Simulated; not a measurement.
# Charge state −1 of In_Si in SiO2 (P3_221), part 2 of 2

How does the lattice of SiO2 (P3_221) respond to In_Si at charge −1, and which states lie at the filling edge? The model is a cell of 72 host atoms with 1 Si taken out and 1 In put in.

Plane-wave PAW DFT, PBEsol; relaxation and single points of a defect supercell at fixed charge in a uniform background.

So far: Starting point; Geometry, PBEsol.

### 3. Single point on the relaxed structure

Level of this step: plane-wave PAW DFT, PBEsol; single point of a charged defect supercell on the structure relaxed with PBEsol.

Defect states can disperse in a cell of this size, so the energy is taken again at a 2×2×2 shifted mesh, on the relaxed structure. This run also reports how far each state near the gap is spread.

The sampling is now a 2×2×2 shifted mesh.

Contents of qm1.point/input.yaml:

```yaml
crystal:
  checkpoint: "../qm1.relax.run"
  host: checkpoint
total_charge: -1
basis:
  ecutwfc: 420
  xc_grid: 2
hamiltonian:
  xc: pbesol
kpoints:
  mp_grid: { grid: [2, 2, 2], shift: [0.5, 0.5, 0.5] }
scf:
  occupations: { method: fermi_dirac, width: 0.01 }
  max_iter: 60
output:
  forces: true
  eigenvalues: true
  charged_corrections:
    epsilon: [2.49, 2.49, 2.52]
    static_epsilon: [4.62, 4.62, 4.85]
    defect_position: [0.265601, 0.265601, 0.5]
  eigenstates: { localisation: true }
  populations: true
  band_densities: [{ bands: [v1, v1] }, { bands: [c1, c1] }]
  write_density: true
  write_potential: true
  volumetric_format: npy
checkpoint:
  read: "../qm1.relax.run"
  write: "../qm1.point.run"
  compress: false
  write_wavefunctions: false
  write_every: 100000
```

Command:

```
$ dft run input.yaml --threads 8 --pin off --max-ram 22609MiB --backend cpu --events-out ev --progress --plain --runs-dir out
```

Numbers of over 12 decimals in the logs are rounded to 6 here.

The program printed:

```text
[...]
crystal.checkpoint: the structure is that of <dir>, a `relax` run, at its step 7: its result, under pbesol at a charge of -1 e; 72 atoms read, 0 with a starting moment; crystal.structure_sha256 for this input is
[...]
Crystal: 72 atoms, lattice volume = 922.944 Å³
Basis set: ecut = 420 eV, 18049 PW (Γ), exchange–correlation on 144×144×150 points (8 copies of the dense FFT grid, shifted against one another)
Bands: 269, of which v1, the nominal top of the filled ones, is band 197 counted from 1 (196 counted from 0)
Symmetry: 1 space group operations
[...]
k-points: 4 of 8 (time reversal used)
[...]
Stability of the state it starts from, as read at its close in the unpolarized treatment: not read negative (Ritz values of 1 − χ₀K, real part plus size of imaginary part, from 1.0 to 1.2, by its mixing steps under no symmetry)
[...]
iter 1 solved again at ethr=3.21e-7 eV; its pass at ethr=3.10e-3 eV (dr2=1.27e-3 eV) is discarded
[...]
SCF iter   5: F=-46812.348562 eV  HF=-46812.348562 eV  |F-HF|=4.57e-9  |Δ(HF+E_count)|=   3.92e-8  Δρ=1.70e-6  dr2=2.69e-8  ethr=2.54e-11  ⟨swp⟩=10.0  Hψ=6441  notcnv=0
SCF 1 converged in 5 iterations: F = -46812.348562 eV  dr2 = 2.69e-8
[...]
SCF converged after 5 iterations
Free energy (F): -46812.348562 eV
[...]
Internal energy: -46812.348562 eV  (E = F + TS)
E sigma→0 (E₀):  -46812.348562 eV
Fermi energy:    5.557461 eV
[...]
--- Forces (eV/Å), atoms counted from 1 ---
  atom   1  Si    -0.00060036    -0.00320482     0.00862884
  atom   2  Si    -0.00087196    -0.00180453    -0.00054226
  atom   3  Si    -0.00381799    -0.01091547    -0.00531881
  [... 1 atom left out ...]
  atom   5  O      0.00240151    -0.00483441    -0.00012926
  [... 1 atom left out ...]
  atom   7  O     -0.00596691     0.01000974     0.00762261
  [... 2 atoms left out ...]
  atom  10  Si    -0.00775860    -0.00811525     0.00508356
  atom  11  In     0.00176222     0.00399421     0.00105122
  [... 3 atoms left out ...]
  atom  15  O      0.01176363    -0.00077444    -0.00833643
  [... 1 atom left out ...]
  atom  17  O     -0.00607955    -0.00002651    -0.00085035
  [... 3 atoms left out ...]
  atom  21  Si    -0.00550618     0.00093463    -0.00095120
  [... 1 atom left out ...]
  atom  23  O      0.00162192    -0.00152453    -0.00086279
  [... 22 atoms left out ...]
  atom  46  Si     0.00460092    -0.00320150     0.00199969
  [... 26 atoms left out ...]
  max |Σ_I F_I| component: 6.00e-5 eV/Å
[...]
F Makov-Payne    = n/a  (the rows are of the electrons' constant alone; dft place-levels tells what screens the charge)
[...]
--- Band table (eV) ---
[...]
[... further k-points left out ...]
--- Löwdin populations: 72 sites ---
  site symbol       q [e]
     0     Si      2.2390
     1     Si      2.2397
     2     Si      2.2818
  [... 1 atom left out ...]
     4      O      6.7979
  [... 1 atom left out ...]
     6      O      6.7956
  [... 2 atoms left out ...]
     9     Si      2.2818
    10     In     11.7420
  [... 3 atoms left out ...]
    14      O      6.7956
  [... 1 atom left out ...]
    16      O      6.7979
  [... 3 atoms left out ...]
    20     Si      2.2811
  [... 1 atom left out ...]
    22      O      6.7752
  [... 22 atoms left out ...]
    45     Si      2.2811
  [... 26 atoms left out ...]
  spilling = 0.013200 (of n_electrons = 394.000000)
--- Band densities, each state counted as filled ---
  window                                       electrons  max residual (eV)  cut levels
  bands: [v1, v1]                               2.000000             3.3e-9           0
  bands: [c1, c1]                               2.000000             1.8e-4           0
```

Wall time 41 s (8 threads of Arm Neoverse V2, shared host); peak memory 4.5 GiB; 5.3 min of CPU time.

Under PBEsol at a 2×2×2 shifted mesh the largest force component on this structure is 0.01 eV/Å.

From eigenstates.tsv, first k-point; energies on the run's zero. The participation number counts the atoms that a state is spread over, of 72; bands count from 0.

```csv
spin,band,energy (eV),occupation,participation,largest share on,share
both,191,2.458,2.00,15.7,O7,0.14
both,192,2.514,2.00,12.3,O15,0.15
both,193,2.830,2.00,8.6,O17,0.20
both,194,2.861,2.00,7.7,O7,0.22
both,195,2.887,2.00,7.1,O5,0.27
both,196,2.920,2.00,7.4,O15,0.23
both,197,8.427,0.00,11.3,In11,0.23
both,198,9.174,0.00,52.3,In11,0.06
both,199,9.632,0.00,58.6,O34,0.03
both,200,9.735,0.00,51.4,O8,0.04
both,201,10.038,0.00,51.6,O62,0.04
```

Under PBEsol at the first k-point of a 2×2×2 shifted mesh, the highest filled state is spread over 7 of 72 atoms, and the lowest empty one, 5.51 eV above it, is spread over 11 of 72 atoms.

Löwdin populations of the atoms near the centre, and their excess over far atoms of the same element, which can also hold differences between inequivalent host sites (the log counts sites from 0):

```csv
atom,distance from the centre (Å),electrons,excess
In11,0.18,11.742,-
O7,1.90,6.796,0.019
O15,1.91,6.796,0.019
O5,2.10,6.798,0.021
O17,2.11,6.798,0.021
Si3,3.09,2.282,0.040
Si10,3.10,2.282,0.040
Si21,3.27,2.281,0.039
```

Smooth density of the highest filled band in the ac plane at fractional y = 0.265, through the centre, with atoms of Si and O and In within 0.45 Å of it.

Ten steps, logarithmic in the rise over the least value, from '0' (0.00 Å⁻³) to '9' (0.14 Å⁻³), each cell a mean:
```
0000000000000000000000000000
0000000000000000000000000000
0000000000000000000000000000
0110000000000011110000000000
2320010000000012210000000000
2312443210000000100000000000
2135776521000000000111000000
0146998631011100000332100000
0014787521122200001343101110
1124443200123443101121013433
4013422420137985200100023488
3001114652037985200000000366
1000003552024543100000000122
0000001210001111000000000000
0000001232100000000000000000
0000024553210000000000000000
0000124553200000000000000000
0000012332100000000000000000
0000000110000000000000000000
0000110000000000000000000000
0001232000010000001100000000
0023321000243000002200000110
0013320000243100001100000232
0001210000011000000000000121
```
Columns run along a (9.9 Å), rows up along c (10.9 Å). Atoms in or near the plane, at fractional coordinates: Si at (0.01, 0.17), Si at (0.27, 0.00), O at (0.14, 0.11), O at (0.43, 0.07), Si at (0.00, 0.68), In at (0.28, 0.50), O at (0.49, 0.55), Si at (0.50, 0.17), Si at (0.77, 0.00), O at (0.93, 0.06), Si at (0.52, 0.67), Si at (0.78, 0.51), O at (0.94, 0.56).

Smooth density of the lowest empty band in the ac plane at fractional y = 0.265, through the centre, with atoms of Si and O and In within 0.45 Å of it.

Values in units of 1e-2 Å⁻³, 13 rows by 16 columns, each cell a mean:
```
 0.1  0.1  0.2  0.2  0.1  0.1  0.1  0.1  0.1  0.1  0.1  0.1  0.1  0.1  0.1  0.0
 0.1  0.1  0.1  0.1  0.0  0.1  0.1  0.1  0.1  0.1  0.1  0.1  0.0  0.1  0.1  0.1
 0.0  0.1  0.3  0.2  0.2  0.2  0.1  0.1  0.0  0.0  0.1  0.1  0.1  0.1  0.1  0.0
 0.1  0.5  0.3  0.1  0.3  0.4  0.3  0.2  0.1  0.1  0.1  0.0  0.1  0.1  0.1  0.1
 0.2  0.2  1.5  1.4  0.7  1.3  0.3  0.2  0.5  0.6  0.3  0.4  0.1  0.1  0.1  0.1
 0.1  0.4  1.0  1.4  2.6  3.1  1.8  6.6  0.6  0.8  0.2  0.2  0.1  0.2  0.5  1.6
 0.2  1.4  4.5  4.8 -2.6  2.4  1.4  1.6  0.2  0.3  0.2  0.2  0.1  0.1  0.1  0.3
 0.3  0.9  2.3  3.2  2.6  3.9  2.2  0.5  0.2  0.2  0.1  0.1  0.1  0.1  0.1  0.1
 0.1  0.2  0.4  0.4  0.3  0.7  0.7  0.2  0.0  0.0  0.1  0.1  0.1  0.1  0.1  0.1
 0.0  0.1  0.2  0.2  0.2  0.3  0.3  0.1  0.1  0.1  0.1  0.1  0.1  0.1  0.1  0.1
 0.1  0.1  0.1  0.1  0.1  0.2  0.2  0.2  0.1  0.1  0.0  0.0  0.1  0.1  0.1  0.1
 0.1  0.0  0.4  0.2  0.0  0.0  0.4  0.2  0.1  0.0  0.2  0.1  0.0  0.0  0.3  0.2
 0.0  0.1  0.1  0.1  0.1  0.0  0.3  0.1  0.0  0.1  0.0  0.1  0.0  0.1  0.2  0.1
```
Columns run along a (9.9 Å), rows up along c (10.9 Å). Atoms in or near the plane, at fractional coordinates: Si at (0.01, 0.17), Si at (0.27, 0.00), O at (0.14, 0.11), O at (0.43, 0.07), Si at (0.00, 0.68), In at (0.28, 0.50), O at (0.49, 0.55), Si at (0.50, 0.17), Si at (0.77, 0.00), O at (0.93, 0.06), Si at (0.52, 0.67), Si at (0.78, 0.51), O at (0.94, 0.56).

Valence density in the ac plane at fractional y = 0.265, through the centre, with atoms of Si and O and In within 0.45 Å of it. It is the smooth field of the valence electrons, not physical close to the nuclei.

Ten steps, logarithmic in the rise over the least value, from '_' (0.01 × 1e0 e/Å³) to '@' (8.71 × 1e0 e/Å³), each cell a mean:
```
________..::::::::----::::..________..::::::::::----::..
________..::------::....____________..::::----::....____
__________..::----::..________..______..::::::..________
::::..______........______..::--::..____......______..::
====::..________________..::======::..______________::--
++==--::....____________..--==++==--..____________..::==
==--------::::..________..--====----::::....______..::--
::::--==++++==::..____..::::::::::--==++==--..__..::::--
------==****==--......::======----==******==::..::==++++
++------========--::::==**##**==--==++****==----++##%%##
++::..::::==**####**==++##%%##==::::--====--::==**%%@@%%
--..__..::++%%@@@@%%++==****++--......::::....--++**##**
..______..==##@@@@##==------::..____..::::::::::--------
________..::==****==::......________....::----::......__
__________..::--::::..______....______..::::::....______
......____..::::::..____....::::::..____......________..
----::..____......______..--====--::________________..::
====--..______________..::==++++==::..____________..::--
------::....__________..::--====--::....__________..::--
..::--====--::..____..::--::::::--====--::..____..::--::
----==**##**==::..::--++++==----==++****==::..::--++++==
==--==**####++----==**####**==--==++##**++----==**%%%%**
--::--==****++----++##%%%%**--::::==++++==----++##%%%%**
::....::------..::==++****==::......----::..::==++****==
```
Columns run along a (9.9 Å), rows up along c (10.9 Å). Atoms in or near the plane, at fractional coordinates: Si at (0.01, 0.17), Si at (0.27, 0.00), O at (0.14, 0.11), O at (0.43, 0.07), Si at (0.00, 0.68), In at (0.28, 0.50), O at (0.49, 0.55), Si at (0.50, 0.17), Si at (0.77, 0.00), O at (0.93, 0.06), Si at (0.52, 0.67), Si at (0.78, 0.51), O at (0.94, 0.56).

From the caveats of place-levels on the PBEsol run of this state at a 2×2×2 shifted mesh, each cut to its opening words:

- charge −1: it parts from the run at its places by a charge that spreads by about 2.7 Å along one vector (1.9 Å or more is wide), by its potential at epsilon [2.49, 2.49, [...]
- charge −1: its alignment with the host at atomic sites is doubtful: the mean over the far sites moves by -0.0662 eV from their farther parts to their nearer, more than [...]
- charge −1: its displacements don't fall off away from the defect: farther atoms stand 0.087 Å off the host's places

### 4. Results

| Item | Value |
| --- | --- |
| charge | −1 |
| total moment | none, the run has no spin polarisation |
| energy gained in the first finished relaxation of this state as set up | 13.46 eV, from the randomly displaced start |
| largest displacement from the ideal sites | 0.55 Å |
| neighbours of In11 | O 1.99, O 1.99, O 2.01, O 2.01, Si 3.19, Si 3.19, Si 3.21, Si 3.21 Å |
| move of In11 off its site | 0.18 Å |
| highest filled state at the first k-point | spread over 7 of 72 atoms |
| lowest empty state at the first k-point | 5.51 eV above it, spread over 11 of 72 atoms |

At charge −1 the cell relaxes by 13.46 eV from its start (a figure that depends in part on that start) in its first finished relaxation; after the last one (PBEsol) atoms stand up to 0.55 Å from the ideal sites; at the first k-point the highest filled state is spread over 7 of 72 atoms and the lowest empty one lies 5.51 eV above it. place-levels (PBEsol) holds charge −1 at 0 μB, and puts (0/−1) at 0.70 eV above the valence top, with a gap of 5.72 eV. The energy fell by 13.457 eV from the randomly displaced start; against the sites as typed, O17 ends farthest off, by 0.55 Å, once the mean shift is taken out. Against a neutral run at the same places, place-levels reads the difference in charge as wide (2.71 Å where it is widest against the cell, wide from 1.88 Å); the carrier so read can be that of either run. What this leaves open: PBEsol makes the gap too small and tends to spread out bound carriers; spin–orbit coupling, which can matter with heavy atoms, is left out.

[Logs are printed without paths, hosts, clocks, repeated set-up lines and the standing remarks that a program may print on its own settings, such as how far it seeks lower states.]

[Hosts, paths, dates, database ids (printed as entryN), source tags and the programs' standing remarks are cut or masked in the printed files.]

[A defect's name tells the site on which it was built; relaxed atoms can leave that site.]

[For some hosts the program warned that the k-mesh of the response run may be too coarse for force constants and the static dielectric constant; such warnings are not shown here.]
